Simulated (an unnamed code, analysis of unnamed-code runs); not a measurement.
# TiAl2O5 (Cmcm): the host for defect calculations, part 3 of 3

Aim: the runs on the perfect crystal TiAl2O5 (Cmcm) that a defect calculation needs first.

unnamed code; plane-wave PAW DFT, PBEsol; single point of the host's primitive cell on a dense mesh (the session's first sound run).

So far: Set-up; Primitive cell on a dense mesh; Self-consistent run; Defect free supercell relaxed from its symmetric sites.

### 5. Defect free supercell relaxed from displaced atoms

This step: plane-wave PAW DFT, PBEsol; relaxation of the defect-free supercell from random displacements, a test of the host's stability (unnamed code).

pristine.rattled/input.yaml

```yaml
crystal:
  lattice:
    - [-10.8115332645, 0.0, 0.0]
    - [3.6038444215, -9.3604646669, 0.0]
    - [0.0, 0.0, 9.6414942194]
  atoms:
    - { symbol: Ti, position: [0.1050381827, 0.3151145482, 0.25] }
    - { symbol: Ti, position: [0.2282951506, 0.1848854518, 0.75] }
    - { symbol: Al, position: [0.1197458323, 0.359237497, 0.9438502109] }
    - { symbol: Al, position: [0.213587501, 0.140762503, 0.0561497891] }
    - { symbol: Al, position: [0.1197458323, 0.359237497, 0.5561497891] }
    - { symbol: Al, position: [0.213587501, 0.140762503, 0.4438502109] }
    - { symbol: O, position: [0.0625498045, 0.1876494134, 0.0667433396] }
    - { symbol: O, position: [0.2707835289, 0.3123505866, 0.9332566604] }
    - { symbol: O, position: [0.2707835289, 0.3123505866, 0.5667433396] }
    - { symbol: O, position: [0.0625498045, 0.1876494134, 0.4332566604] }
    - { symbol: O, position: [0.1517737678, 0.4553213034, 0.1176034058] }
    - { symbol: O, position: [0.1815595655, 0.0446786966, 0.8823965942] }
    - { symbol: O, position: [0.2452614676, 0.2357844028, 0.25] }
    - { symbol: O, position: [0.0880718657, 0.2642155972, 0.75] }
    - { symbol: O, position: [0.1517737678, 0.4553213034, 0.3823965942] }
    - { symbol: O, position: [0.1815595655, 0.0446786966, 0.6176034058] }
    - { symbol: Ti, position: [0.1050381827, 0.8151145482, 0.25] }
    - { symbol: Ti, position: [0.2282951506, 0.6848854518, 0.75] }
    - { symbol: Al, position: [0.1197458323, 0.859237497, 0.9438502109] }
    - { symbol: Al, position: [0.213587501, 0.640762503, 0.0561497891] }
    - { symbol: Al, position: [0.1197458323, 0.859237497, 0.5561497891] }
    - { symbol: Al, position: [0.213587501, 0.640762503, 0.4438502109] }
    - { symbol: O, position: [0.0625498045, 0.6876494134, 0.0667433396] }
    - { symbol: O, position: [0.2707835289, 0.8123505866, 0.9332566604] }
    - { symbol: O, position: [0.2707835289, 0.8123505866, 0.5667433396] }
    - { symbol: O, position: [0.0625498045, 0.6876494134, 0.4332566604] }
    - { symbol: O, position: [0.1517737678, 0.9553213034, 0.1176034058] }
    - { symbol: O, position: [0.1815595655, 0.5446786966, 0.8823965942] }
    - { symbol: O, position: [0.2452614676, 0.7357844028, 0.25] }
    - { symbol: O, position: [0.0880718657, 0.7642155972, 0.75] }
[... 60 atom lines left out ...]
    - { symbol: O, position: [0.8184404345, 0.9553213034, 0.1176034058] }
    - { symbol: O, position: [0.8482262322, 0.5446786966, 0.8823965942] }
    - { symbol: O, position: [0.9119281343, 0.7357844028, 0.25] }
    - { symbol: O, position: [0.7547385324, 0.7642155972, 0.75] }
    - { symbol: O, position: [0.8184404345, 0.9553213034, 0.3823965942] }
    - { symbol: O, position: [0.8482262322, 0.5446786966, 0.6176034058] }
basis:
  ecutwfc: 420
  xc_grid: 2
hamiltonian:
  xc: pbesol
kpoints:
  mp_grid: { grid: [1, 1, 1] }
scf:
  occupations: { method: fermi_dirac, width: 0.01 }
  max_iter: 80
output:
  forces: true
relax:
  f_tol: 0.01
  max_steps: 120
  random_displacement: { amplitude: 0.08, seed: 57 }
checkpoint:
  write: "../pristine.rattled.run"
  compress: false
  write_wavefunctions: false
  write_every: 100000
```

The run is started by

```
$ dft run input.yaml --threads 4 --pin off --max-ram 7536MiB --backend cpu --events-out ev --progress --plain --runs-dir out
```

Numbers of over 12 decimals in the logs are rounded to 6 here.

The program printed:

```text
[...]
Crystal: 96 atoms, lattice volume = 975.729 Å³
Basis set: ecut = 420 eV, 19047 PW (Γ), exchange–correlation on 150×144×144 points (8 copies of the dense FFT grid, shifted against one another)
Bands: 384, of which v1, the nominal top of the filled ones, is band 288 counted from 1 (287 counted from 0)
Symmetry: 1 space group operations
k-points: 1
[...]
SCF iter   1: F=—  HF=-76064.110676 eV  |F-HF|=—  |Δ(HF+E_count)|=         —  Δρ=1.58e-2  dr2=1.97e0  ethr=1.77e-3  ⟨swp⟩=6.0  Hψ=1622  notcnv=0  defer=22
[...]
SCF iter   9: F=-76063.643405 eV  HF=-76063.643405 eV  |F-HF|=3.01e-7  |Δ(HF+E_count)|=   3.16e-7  Δρ=1.04e-5  dr2=1.17e-6  ethr=4.34e-10  ⟨swp⟩=2.0  Hψ=1215  notcnv=0
SCF 1 converged in 9 iterations: F = -76063.643405 eV  dr2 = 1.17e-6
[...]
relax step   1: F+E_penalty+E_count = -76063.64340513 eV  Δ(F+E_penalty+E_count) = +0.000e0 eV  max|allowed force component| = 3.720e0 eV/Å  Δτ_max = 0.0000 Å  (9 SCF iters, dr2 threshold 2.50e-6 eV, accepted)
[...]
relax step   2: F+E_penalty+E_count = -76067.27905969 eV  Δ(F+E_penalty+E_count) = -3.636e0 eV  max|allowed force component| = 1.963e0 eV/Å  Δτ_max = 0.0848 Å  (7 SCF iters, dr2 threshold 1.00e-4 eV, accepted)
relax step   3: F+E_penalty+E_count = -76069.18756897 eV  Δ(F+E_penalty+E_count) = -1.909e0 eV  max|allowed force component| = 8.998e-2 eV/Å  Δτ_max = 0.0847 Å  (7 SCF iters, dr2 threshold 1.00e-4 eV, accepted)
relax step   4: F+E_penalty+E_count = -76069.19876232 eV  Δ(F+E_penalty+E_count) = -1.119e-2 eV  max|allowed force component| = 7.344e-3 eV/Å  Δτ_max = 0.0166 Å  (7 SCF iters, dr2 threshold 5.06e-7 eV, accepted)
iter 1 solved again at ethr=6.11e-11 eV; its pass at ethr=3.10e-3 eV (dr2=3.52e-7 eV) is discarded
[...]
SCF iter   3: F=-76069.198762 eV  HF=-76069.198762 eV  |F-HF|=3.16e-8  |Δ(HF+E_count)|=   2.20e-8  Δρ=2.29e-6  dr2=5.71e-8  ethr=1.74e-11  ⟨swp⟩=3.0  Hψ=961  notcnv=0
SCF 5 converged in 3 iterations: F = -76069.198762 eV  dr2 = 5.71e-8
relax step   5: F+E_penalty+E_count = -76069.19876244 eV  Δ(F+E_penalty+E_count) = -1.192e-7 eV  max|allowed force component| = 7.336e-3 eV/Å  Δτ_max = 0.0000 Å  (3 SCF iters, accepted)
SCF converged after 3 iterations
Free energy (F): -76069.198762 eV
[...]
Internal energy: -76069.198762 eV  (E = F + TS)
E sigma→0 (E₀):  -76069.198762 eV
Fermi energy:    8.334983 eV
[...]
--- Forces (eV/Å), atoms counted from 1 ---
  atom   1  Ti    -0.00529308    -0.00261769    -0.00072410
  atom   2  Ti     0.00659870     0.00190869    -0.00184292
  atom   3  Al     0.00043672     0.00272612     0.00095547
  atom   4  Al    -0.00319145    -0.00235909    -0.00285092
  atom   5  Al     0.00085994     0.00207614    -0.00130788
  atom   6  Al    -0.00187375    -0.00069541     0.00086289
  atom   7  O     -0.00113743     0.00043221     0.00002077
  atom   8  O     -0.00125409     0.00089590    -0.00371822
  atom   9  O     -0.00151764     0.00032000     0.00375008
  atom  10  O      0.00153254    -0.00085462    -0.00113716
  atom  11  O      0.00302032     0.00001662    -0.00203196
  atom  12  O     -0.00466345     0.00187602     0.00191409
  atom  13  O     -0.00035708     0.00268171    -0.00070211
  atom  14  O      0.00268417     0.00145250     0.00258924
  atom  15  O      0.00311936    -0.00044779    -0.00003483
  atom  16  O     -0.00347171     0.00041091     0.00064066
  atom  17  Ti    -0.00264499    -0.00558220     0.00005138
  atom  18  Ti     0.00400606     0.00273889     0.00059222
  atom  19  Al     0.00251711    -0.00171457     0.00100456
  atom  20  Al     0.00044609     0.00370978     0.00159683
  atom  21  Al     0.00123375    -0.00232797    -0.00015483
  atom  22  Al     0.00034057    -0.00029780    -0.00090804
  atom  23  O     -0.00203999     0.00034641    -0.00110484
  atom  24  O     -0.00081450    -0.00046702    -0.00035896
  atom  25  O      0.00070193     0.00123727     0.00157284
  atom  26  O      0.00091400     0.00276984    -0.00107874
  atom  27  O      0.00072233     0.00371302     0.00169760
  atom  28  O     -0.00410317    -0.00233764    -0.00183995
  atom  29  O     -0.00017721     0.00045233     0.00114326
  atom  30  O     -0.00005709    -0.00086981     0.00297919
  atom  31  O      0.00417172     0.00400713    -0.00012967
  atom  32  O     -0.00231804    -0.00328382    -0.00067702
  atom  33  Ti    -0.00727677    -0.00475153     0.00194373
  atom  34  Ti     0.00634946     0.00510868    -0.00022244
  atom  35  Al    -0.00107729    -0.00077593     0.00138400
  atom  36  Al    -0.00083969     0.00081770    -0.00196487
  atom  37  Al    -0.00013279    -0.00169492    -0.00172883
  atom  38  Al     0.00061877    -0.00079067     0.00172325
  atom  39  O     -0.00008876     0.00059982     0.00217939
  atom  40  O      0.00065136     0.00036449    -0.00378130
[...]
atom  85  Al     0.00065710    -0.00099513     0.00079329
  atom  86  Al    -0.00141824     0.00137357     0.00006118
  atom  87  O      0.00168943    -0.00155145     0.00032927
  atom  88  O     -0.00270235     0.00073648     0.00030746
  atom  89  O     -0.00109266    -0.00093877     0.00152874
  atom  90  O     -0.00204227     0.00053755    -0.00162420
  atom  91  O      0.00253053     0.00280168     0.00046344
  atom  92  O     -0.00523976    -0.00282770    -0.00376533
  atom  93  O     -0.00401698    -0.00196383    -0.00185262
  atom  94  O      0.00136012    -0.00094166     0.00024630
  atom  95  O      0.00083985     0.00236681    -0.00018880
  atom  96  O     -0.00281485    -0.00308551     0.00095438
  max |Σ_I F_I| component: 2.70e-5 eV/Å
--- Relaxed structure (5 steps of the walk, 5 accepted, 0 SCFs on fresh bases) ---
  F+E_penalty+E_count = -76069.19876244 eV   max|allowed force component| = 7.336e-3 eV/Å
  atoms:
    - { symbol: Ti, position: [0.105320, 0.315268, 0.250599] }
    - { symbol: Ti, position: [0.228533, 0.184912, 0.750572] }
    - { symbol: Al, position: [0.119976, 0.359262, 0.944404] }
    - { symbol: Al, position: [0.213844, 0.140974, 0.056807] }
    - { symbol: Al, position: [0.119980, 0.359194, 0.556806] }
    - { symbol: Al, position: [0.213900, 0.140973, 0.444364] }
    - { symbol: O, position: [0.062798, 0.187782, 0.067337] }
    - { symbol: O, position: [0.271024, 0.312454, 0.933889] }
    - { symbol: O, position: [0.271052, 0.312411, 0.567234] }
    - { symbol: O, position: [0.062810, 0.187709, 0.433840] }
    - { symbol: O, position: [0.151980, 0.455400, 0.118184] }
    - { symbol: O, position: [0.181829, 0.044837, 0.883003] }
    - { symbol: O, position: [0.245509, 0.235752, 0.250586] }
    - { symbol: O, position: [0.088414, 0.264517, 0.750515] }
    - { symbol: O, position: [0.151972, 0.455354, 0.383048] }
    - { symbol: O, position: [0.181888, 0.044809, 0.618132] }
    - { symbol: Ti, position: [0.105407, 0.815257, 0.250578] }
    - { symbol: Ti, position: [0.228532, 0.684918, 0.750569] }
    - { symbol: Al, position: [0.119991, 0.859231, 0.944362] }
    - { symbol: Al, position: [0.213937, 0.641017, 0.056783] }
    - { symbol: Al, position: [0.120010, 0.859195, 0.556759] }
    - { symbol: Al, position: [0.213950, 0.640957, 0.444394] }
    - { symbol: O, position: [0.062844, 0.687783, 0.067318] }
    - { symbol: O, position: [0.271046, 0.812452, 0.933824] }
    - { symbol: O, position: [0.271110, 0.812432, 0.567292] }
    - { symbol: O, position: [0.062896, 0.687777, 0.433860] }
    - { symbol: O, position: [0.151917, 0.955381, 0.118126] }
    - { symbol: O, position: [0.181846, 0.544836, 0.883042] }
    - { symbol: O, position: [0.245564, 0.735710, 0.250530] }
    - { symbol: O, position: [0.088373, 0.764457, 0.750485] }
    - { symbol: O, position: [0.152077, 0.955389, 0.382990] }
    - { symbol: O, position: [0.181941, 0.544791, 0.618168] }
    - { symbol: Ti, position: [0.438678, 0.315260, 0.250557] }
    - { symbol: Ti, position: [0.561884, 0.184917, 0.750567] }
    - { symbol: Al, position: [0.453283, 0.359187, 0.944381] }
    - { symbol: Al, position: [0.547220, 0.140970, 0.056778] }
    - { symbol: Al, position: [0.453305, 0.359164, 0.556780] }
    - { symbol: Al, position: [0.547235, 0.140948, 0.444354] }
    - { symbol: O, position: [0.396119, 0.187734, 0.067270] }
    - { symbol: O, position: [0.604381, 0.312427, 0.933907] }
    - { symbol: O, position: [0.604389, 0.312424, 0.567314] }
    - { symbol: O, position: [0.396169, 0.187742, 0.433844] }
    - { symbol: O, position: [0.485289, 0.455371, 0.118150] }
    - { symbol: O, position: [0.515245, 0.044812, 0.882980] }
    - { symbol: O, position: [0.578833, 0.235671, 0.250525] }
    - { symbol: O, position: [0.421727, 0.264484, 0.750588] }
    - { symbol: O, position: [0.485388, 0.455344, 0.383018] }
    - { symbol: O, position: [0.515212, 0.044809, 0.618116] }
    - { symbol: Ti, position: [0.438770, 0.815250, 0.250535] }
    - { symbol: Ti, position: [0.561855, 0.684886, 0.750603] }
    - { symbol: Al, position: [0.453329, 0.859191, 0.944313] }
    - { symbol: Al, position: [0.547281, 0.640979, 0.056784] }
    - { symbol: Al, position: [0.453356, 0.859220, 0.556752] }
    - { symbol: Al, position: [0.547239, 0.640916, 0.444438] }
    - { symbol: O, position: [0.396195, 0.687771, 0.067243] }
    - { symbol: O, position: [0.604448, 0.812420, 0.933874] }
    - { symbol: O, position: [0.604380, 0.812391, 0.567318] }
    - { symbol: O, position: [0.396207, 0.687754, 0.433831] }
    - { symbol: O, position: [0.485303, 0.955362, 0.118099] }
    - { symbol: O, position: [0.515264, 0.544787, 0.883036] }
    - { symbol: O, position: [0.578873, 0.735659, 0.250498] }
    - { symbol: O, position: [0.421748, 0.764498, 0.750632] }
    - { symbol: O, position: [0.485383, 0.955357, 0.382980] }
    - { symbol: O, position: [0.515154, 0.544746, 0.618185] }
    - { symbol: Ti, position: [0.772017, 0.315256, 0.250582] }
    - { symbol: Ti, position: [0.895220, 0.184893, 0.750548] }
    - { symbol: Al, position: [0.786634, 0.359190, 0.944359] }
    - { symbol: Al, position: [0.880546, 0.140951, 0.056763] }
    - { symbol: Al, position: [0.786651, 0.359195, 0.556764] }
    - { symbol: Al, position: [0.880548, 0.140921, 0.444358] }
[...]
- { symbol: O, position: [0.818688, 0.455360, 0.383003] }
    - { symbol: O, position: [0.848545, 0.044763, 0.618113] }
    - { symbol: Ti, position: [0.772067, 0.815237, 0.250551] }
    - { symbol: Ti, position: [0.895186, 0.684872, 0.750529] }
    - { symbol: Al, position: [0.786695, 0.859179, 0.944349] }
    - { symbol: Al, position: [0.880609, 0.640936, 0.056730] }
    - { symbol: Al, position: [0.786638, 0.859171, 0.556746] }
    - { symbol: Al, position: [0.880592, 0.640977, 0.444340] }
    - { symbol: O, position: [0.729553, 0.687706, 0.067300] }
    - { symbol: O, position: [0.937737, 0.812400, 0.933790] }
    - { symbol: O, position: [0.937723, 0.812404, 0.567239] }
    - { symbol: O, position: [0.729476, 0.687724, 0.433877] }
    - { symbol: O, position: [0.818703, 0.955348, 0.118118] }
    - { symbol: O, position: [0.848516, 0.544779, 0.883016] }
    - { symbol: O, position: [0.912189, 0.735659, 0.250658] }
    - { symbol: O, position: [0.755041, 0.764417, 0.750541] }
    - { symbol: O, position: [0.818583, 0.955341, 0.382985] }
    - { symbol: O, position: [0.848578, 0.544774, 0.618117] }
```

Run time: 38 s. Hardware: 4 threads of Intel Xeon Platinum 8488C (Sapphire Rapids), shared host; peak memory 1.4 GiB; 2.2 min of CPU time.

Relaxation path:

| step | energy less that of the first step (eV) | largest force component (eV/Å) |
| --- | --- | --- |
| 1 | 0.0000 | 3.7205 |
| 2 | -3.6357 | 1.9629 |
| 3 | -5.5442 | 0.0900 |
| 4 | -5.5554 | 0.0073 |
| 5 | -5.5554 | 0.0073 |

The relaxation ends 58 meV an atom lower than the displaced start, with a largest force component of 0.0073 eV/Å.

### 6. Summary of results

```json
{"supercell relaxed in its symmetry less the displaced and relaxed one": "0.000 eV", "energy an atom at the zone centre alone less that on the dense mesh": "0.001 eV"}
```

**Reading.** Step 5: The energy fell by 5.555 eV from the randomly displaced start; the atoms end within 0.005 Å of the sites as typed, once the mean shift is taken out. The displaced cell ends within 0.01 eV of the symmetric one relaxed in its symmetry, so no lower structure shows in this supercell. All at zero temperature.

[Logs are printed without paths, hosts, clocks, repeated set-up lines and the standing remarks that a program may print on its own settings, such as how far it seeks lower states.]

[Hosts, paths, dates, database ids (printed as entryN), source tags and the programs' standing remarks are cut or masked in the printed files.]

[Runs of the host that timed out are not shown.]

[For some hosts the program warned that the k-mesh of the response run may be too coarse for force constants and the static dielectric constant; such warnings are not always shown.]
